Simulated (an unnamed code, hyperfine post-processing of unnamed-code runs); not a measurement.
# Li2MnO3: working out a paramagnetic 7Li shift

A spin-polarised calculation (DFT, PBEsol+U, plane-wave PAW, default files (PAW set soft_2), collinear spin, scalar-relativistic; the unnamed code) with all Mn moments parallel (S = 1.5 each) puts a spin density ρ↑ − ρ↓ of 0.0336 e/Å³, counted along the moments, at one Li nucleus (8 Mn through links of 91 to 95° (8) and 172° (4)). Take g = 2, spin-only moments and Θ = -34 K (measured); γ/2π of 7Li is 16.5483 MHz/T.

**Task.** Find the contact field, the hyperfine constant and the contact shift at 340 K and 380 K, supposing that the crystal is a paramagnet with these local moments at both.

1. A spin density ρ_s carries a moment density μB ρ_s, and the contact field is B_c = (2μ₀/3) μB ρ_s. For 1 e/Å³ that is 7.769 T, so B_c = 0.261 T.

2. With H = A S·I summed over the ions, A = γB_c/(2πS) = 16.5483 × 0.261 / 1.5 = 2.88 MHz.

3. In a field B0 the paramagnet reaches only a fraction of saturation, M/M_sat = g μB (S + 1) B0 / [3 k_B (T − Θ)]. At 340 K this is 2.9934e-03 per tesla, or 3.50 % at 11.7 T.

4. The shift is that fraction of B_c over B0, so B0 drops out: δ = 0.261 × 2.9934e-03 × 10⁶ = 781 ppm at 340 K.

5. At 380 K it scales by (340 − Θ)/(380 − Θ) = 0.903, to 706 ppm.

6. The sign says that the spin at the nucleus is parallel to the Mn moments, as where half-filled orbitals delocalise onto the site. Over this level and the 2 others of the session's ladder with the same moment and an open gap (any hybrids aside), the field runs from 0.222 to 0.261 T. Orbital and pseudocontact parts are not included.

The run (unnamed code, SCF and fields at the nuclei, PBEsol+U, spin-polarised, Li2MnO3, 12 atoms, k-mesh 5×5×5, cutoff 420 eV) took 34 s on 4 threads of Intel Xeon at 2.80GHz (Skylake/Cascade Lake), shared host.

[Hosts, paths, dates, database ids (printed as entryN), source tags and the programs' standing remarks are cut or masked in the printed files.]
